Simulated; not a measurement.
# Molecular dynamics of amorphous Si0.9Ge0.1 (122 atoms)

Aim: follow amorphous Si0.9Ge0.1 (122 atoms) for a short time with forces from DFT, then look at structure and electrons in the last frame.

Program: an electronic-structure code. Level of theory: Kohn-Sham DFT, PBE, PAW (set soft_2), plane waves. Results are calculated unless marked as measured.

### 1. Set-up

The cell holds 122 atoms: 110 Si and 12 Ge. Cell: a = 13.617 Å, b = 13.617 Å, c = 13.617 Å, α = 90.0°, β = 90.0°, γ = 90.0°. 122 atoms (110 Si, 12 Ge) placed at random at 2.6 g/cm³, melted at 3500 K for 10 ps at fixed volume with the Tersoff potential (Tersoff, Phys. Rev. B 39, 5566 (1989)). Quenched from 3100 K to 500 K at 200 K/ps and fixed volume, annealed at 1200 K for 50 ps, held 5 ps.

What the set-up can't give: The quench rate of 200 K/ps far exceeds what a furnace or splat quench reaches, so expect more defects and frozen-in strain than in a real sample. The starting topology of bonds comes from the classical model. Only the Γ point is sampled, in a cell whose shortest periodic width is 14 Å.

### 2. Single point at the start

The forces at the start show how far the geometry lies from a minimum of this functional.

File input.yaml:

```yaml
crystal:
  lattice:
    - [13.6169, 0.0, 0.0]
    - [0.0, 13.6169, 0.0]
    - [0.0, 0.0, 13.6169]
  atoms:
    - { symbol: Si, position: [0.602, 0.54251, 0.06878] }
    - { symbol: Si, position: [0.97, 0.29914, 0.23991] }
    - { symbol: Si, position: [0.51134, 0.74648, 0.51514] }
    - { symbol: Si, position: [0.25599, 0.75685, 0.62712] }
    - { symbol: Si, position: [0.6681, 0.44258, 0.62138] }
    - { symbol: Si, position: [0.57047, 0.91002, 0.34031] }
    - { symbol: Si, position: [0.18108, 0.62588, 0.31438] }
    - { symbol: Si, position: [0.50468, 0.94757, 0.70916] }
    - { symbol: Si, position: [0.26598, 0.77107, 0.35026] }
    - { symbol: Si, position: [0.29352, 0.56964, 0.19327] }
    - { symbol: Si, position: [0.43104, 0.71811, 0.3605] }
    - { symbol: Si, position: [0.73495, 0.59528, 0.59759] }
    - { symbol: Si, position: [0.11549, 0.0661, 0.36804] }
    - { symbol: Si, position: [0.64997, 0.8935, 0.13296] }
    - { symbol: Si, position: [0.72329, 0.87013, 0.57977] }
    - { symbol: Si, position: [0.96108, 0.68755, 0.46491] }
    - { symbol: Si, position: [0.42999, 0.53914, 0.29668] }
    - { symbol: Si, position: [0.29878, 0.20879, 0.01199] }
    - { symbol: Si, position: [0.41578, 0.37175, 0.22454] }
    - { symbol: Si, position: [0.1595, 0.2317, 0.58953] }
    - { symbol: Si, position: [0.00081, 0.57791, 0.33889] }
    - { symbol: Si, position: [0.4807, 0.71827, 0.83022] }
    - { symbol: Si, position: [0.72925, 0.59132, 0.81797] }
    - { symbol: Si, position: [0.71161, 0.74186, 0.71238] }
    - { symbol: Si, position: [0.19512, 0.01428, 0.93644] }
    - { symbol: Si, position: [0.97269, 0.65328, 0.74904] }
    - { symbol: Si, position: [0.42254, 0.24465, 0.69825] }
    - { symbol: Si, position: [0.8925, 0.06093, 0.04102] }
    - { symbol: Si, position: [0.96571, 0.61587, 0.17386] }
    - { symbol: Si, position: [0.41567, 0.09075, 0.93907] }
    - { symbol: Si, position: [0.32989, 0.91792, 0.70204] }
    - { symbol: Si, position: [0.55618, 0.92364, 0.53237] }
    [... 84 atom lines left out ...]
    - { symbol: Ge, position: [0.83254, 0.28813, 0.95776] }
    - { symbol: Ge, position: [0.95548, 0.87013, 0.46438] }
    - { symbol: Ge, position: [0.8613, 0.9737, 0.57651] }
    - { symbol: Ge, position: [0.03975, 0.87406, 0.17787] }
    - { symbol: Ge, position: [0.81477, 0.30053, 0.46971] }
    - { symbol: Ge, position: [0.14591, 0.2937, 0.19834] }
kpoints:
  mp_grid: { grid: [1, 1, 1] }
hamiltonian:
  xc: pbe
scf:
  occupations: { method: fermi_dirac, width: 0.025 }
output:
  forces: true
  stress: true
```

On the command line:

```sh
> dft run input.yaml --threads 4 --pin off --max-ram 8192MiB --backend cpu --events-out ev --progress --plain --runs-dir out
```

Numbers of over 12 decimals in the logs are rounded to 6 here.

Output:

```text
Engine: dft, aarch64-unknown-linux-gnu
Pseudopotentials: kind: paw
Pseudopotential: Si, paw, valence charge 4, recommended cutoff 420 eV (normal), Si.paw
Pseudopotential: Ge, paw, valence charge 14, recommended cutoff 420 eV (normal), Ge.paw
[... 5 lines on functional and potentials left out ...]
Crystal: 122 atoms, lattice volume = 2524.845 Å³
Basis set: ecut = 420 eV, 49317 PW (Γ), exchange–correlation on 192×192×192 points (8 copies of the dense FFT grid, shifted against one another)
Bands: 426, of which v1, the nominal top of the filled ones, is band 304 counted from 1 (303 counted from 0)
Symmetry: 1 space group operations
Space group: P1 (ITA 1), of the structure as read, at distance tolerance 1.4e-4 Å
k-points: 1
[... 5 lines on functional and potentials left out ...]
Initial density: superposition of atomic densities (neutral atoms: chi_scale 0, normalization atom), corrected by the library's trained network
Initial wavefunctions: pseudopotential atomic-orbital guess
Functional: x = pbe(κ = 0.804, μ = 0.219515), c = pbe(β = 0.066725)
SCF iter   1: F=—  HF=-121437.900144 eV  |F-HF|=—  |Δ(HF+E_count)|=         —  Δρ=3.74e-3  dr2=1.54e0  ethr=1.77e-3  ⟨swp⟩=6.0  Hψ=1863  notcnv=0  defer=47
preconditioner: auto → Kerker (q_TF=auto, 2.152 Å⁻¹)  [metal: Δε(μ)=0.050 eV  Ē_g=7.467 eV  σ=0.025 eV  W_gap=0.46  n_scr=436 (ndim 8)  ℏωp=16.3 eV  f_vac=0.003  D(μ)=43.50/eV (n_scr^D=250)]
SCF iter   2: F=—  HF=-121437.773666 eV  |F-HF|=—  |Δ(HF+E_count)|=   1.26e-1  Δρ=2.06e-3  dr2=4.26e-1  ethr=2.53e-4  ⟨swp⟩=1.0  Hψ=490  notcnv=0  defer=92
SCF iter   3: F=—  HF=-121437.728488 eV  |F-HF|=—  |Δ(HF+E_count)|=   4.52e-2  Δρ=4.95e-4  dr2=2.13e-2  ethr=7.01e-5  ⟨swp⟩=2.0  Hψ=414  notcnv=0  defer=98
SCF iter   4: F=—  HF=-121437.728619 eV  |F-HF|=—  |Δ(HF+E_count)|=   1.31e-4  Δρ=2.62e-4  dr2=4.93e-3  ethr=3.50e-6  ⟨swp⟩=2.0  Hψ=633  notcnv=0  defer=98
SCF iter   5: F=—  HF=-121437.727608 eV  |F-HF|=—  |Δ(HF+E_count)|=   1.01e-3  Δρ=1.19e-4  dr2=1.46e-3  ethr=8.11e-7  ⟨swp⟩=2.0  Hψ=632  notcnv=0  defer=98
SCF iter   6: F=—  HF=-121437.727735 eV  |F-HF|=—  |Δ(HF+E_count)|=   1.28e-4  Δρ=4.24e-5  dr2=1.97e-4  ethr=2.41e-7  ⟨swp⟩=2.0  Hψ=628  notcnv=0  defer=98
SCF iter   7: F=—  HF=-121437.727758 eV  |F-HF|=—  |Δ(HF+E_count)|=   2.25e-5  Δρ=1.97e-5  dr2=4.36e-5  ethr=3.24e-8  ⟨swp⟩=2.0  Hψ=628  notcnv=0  defer=98
SCF iter   8: F=—  HF=-121437.727440 eV  |F-HF|=—  |Δ(HF+E_count)|=   3.18e-4  Δρ=8.40e-6  dr2=7.99e-6  ethr=7.18e-9  ⟨swp⟩=2.0  Hψ=728  notcnv=0  defer=98
SCF iter   9: F=—  HF=-121437.727442 eV  |F-HF|=—  |Δ(HF+E_count)|=   2.31e-6  Δρ=4.53e-6  dr2=1.43e-6  ethr=1.31e-9  ⟨swp⟩=2.0  Hψ=633  notcnv=0  defer=98
SCF iter  10: F=—  HF=-121437.727442 eV  |F-HF|=—  |Δ(HF+E_count)|=   1.30e-7  Δρ=2.60e-6  dr2=4.25e-7  ethr=2.35e-10  ⟨swp⟩=2.0  Hψ=633  notcnv=0  defer=98
SCF iter  11: F=—  HF=-121437.727442 eV  |F-HF|=—  |Δ(HF+E_count)|=   7.26e-9  Δρ=9.32e-7  dr2=1.00e-7  ethr=1.64e-11  ⟨swp⟩=2.0  Hψ=1305  notcnv=0
SCF iter  12: F=-121437.727442 eV  HF=-121437.727442 eV  |F-HF|=3.78e-10  |Δ(HF+E_count)|=   3.25e-8  Δρ=3.91e-7  dr2=1.42e-8  ethr=1.64e-11  ⟨swp⟩=3.0  Hψ=981  notcnv=0
SCF 1 converged in 12 iterations: F = -121437.727442 eV  dr2 = 1.42e-8
  greatest PAW one-centre occupation: 0.998 electrons in one spin orbital (limit 2), on the Ge atom at site 120 (counted from 0), in its partial waves of l = 2
SCF converged after 12 iterations
Free energy (F): -121437.727442 eV
Harris-Foulkes:  -121437.727442 eV  (|F-HF|=3.78e-10)
Internal energy: -121437.618031 eV  (E = F + TS)
E sigma→0 (E₀):  -121437.672737 eV
Entropy (-TS):   -0.109411 eV (-0.897 meV/atom)
Fermi energy:    6.484177 eV
--- Per-component energies (eV) ---
  E_band       = -1553.411575
  E_kinetic    = 5690.647674
  E_local      = -45647.708050  (includes V_loc(G=0)·N_el)
  E_nonlocal   = 7846.624474
  E_hartree    = 20209.463482
  E_xc         = -6946.379209
  E_vxc        = -5874.451305  (∫ρ·V_xc dr)
  E_paw        = -80609.925075  (= ΣΔE_a)
  E_vpaw       = -3987.456305  (= ΣTr[D̂ρ^β])
  E_aug_tail   = 0.004350  (compensation charges beyond the density's cutoff)
  E_ewald      = -21980.345677
  E_smearing   = -0.109411  (= −TS)
  E_closure    = 0.000000  (closes the sum)
  Σ components = -121437.727442   (vs F -121437.727442, Δ=0.00e0)
--- Forces (eV/Å), atoms counted from 1 ---
  atom   1  Si    -0.54060393    -0.49589597    -0.45750458
  atom   2  Si    -0.04196548    -1.03194296    -0.54512851
  atom   3  Si     0.73666995    -0.18928185    -0.79624982
  atom   4  Si     0.70834536     0.61234360     0.60590783
  atom   5  Si    -0.93978828    -0.92107334     0.45254386
  atom   6  Si     0.03564343     0.07018503    -0.28436911
  atom   7  Si    -0.56167714     0.04336911    -0.48762769
  atom   8  Si     0.17318029    -0.09237758     0.00014769
  atom   9  Si     0.44015380    -0.48316218    -1.06025364
  atom  10  Si    -0.55446280    -0.16429685     0.61616109
  atom  11  Si     0.07421887     0.05917060     0.14595819
  atom  12  Si    -0.31170438     1.30946856    -0.39694842
  atom  13  Si    -0.19942763     0.77434142    -0.50858851
  atom  14  Si    -0.11493779    -0.66089362    -0.25811514
[...]
atom 121  Ge     0.19921028     0.08760004    -0.68205422
  atom 122  Ge     0.03931947     0.52536093    -0.14244896
  max |Σ_I F_I| component: 1.13e-5 eV/Å
--- Stress (GPa, compression-positive) ---
       -0.060842      -0.536194      -0.187553
       -0.536194      -0.779142       0.356153
       -0.187553       0.356153      -1.500280
  P = ⅓ Tr σ = -0.7801 GPa (-7.801 kbar)
```

Elapsed: 29 s, on 4 threads of Arm Neoverse V2, shared host; peak memory 3.1 GiB.

In the SCF lines HF is the Harris–Foulkes energy and dr2 the Hartree energy of the density residual, in eV; the loop may stop once dr2 is under the threshold and the program's other checks hold. Hψ counts applications of the Hamiltonian.

Read from the output:

| Property | Result |
| --- | --- |
| free energy | -121437.7274 eV |
| free energy per atom | -995.3912 eV/atom |
| SCF cycles | 12 |
| pressure | -0.7801 GPa |
| r.m.s. force component | 0.5336 eV/Å |
| longest force | 2.188 eV/Å |
| Fermi energy | 6.484 eV |

The r.m.s. force component of 0.53 eV/Å and the pressure of -0.78 GPa set the starting point.

Neighbours are counted within 2.88 Å (Si-Si), 2.93 Å (Si-Ge), 2.64 Å (Ge-Ge).

Length of the force by element and coordination:

| element | coordination | atoms | mean length of the force (eV/Å) | spread | least | most |
| --- | --- | --- | --- | --- | --- | --- |
| Ge | all | 12 | 1.03 | 0.541 | 0.442 | 2.19 |
| Ge | 3 | 1 | 0.442 | 0 | 0.442 | 0.442 |
| Ge | 4 | 9 | 1.06 | 0.567 | 0.546 | 2.19 |
| Ge | 5 | 2 | 1.16 | 0.339 | 0.826 | 1.50 |
| Si | all | 110 | 0.824 | 0.348 | 0.125 | 1.91 |
| Si | 3 | 1 | 0.503 | 0 | 0.503 | 0.503 |
| Si | 4 | 86 | 0.861 | 0.352 | 0.155 | 1.91 |
| Si | 5 | 22 | 0.714 | 0.298 | 0.125 | 1.17 |
| Si | 6 | 1 | 0.428 | 0 | 0.428 | 0.428 |

[end of part 1 of 3]

[Logs are printed without paths, hosts, clocks, repeated set-up lines and the standing remarks that a program may print on its own settings, such as how far it seeks lower states.]

[Hosts, paths, dates, database ids (printed as entryN), source tags and the programs' standing remarks are cut or masked in the printed files.]
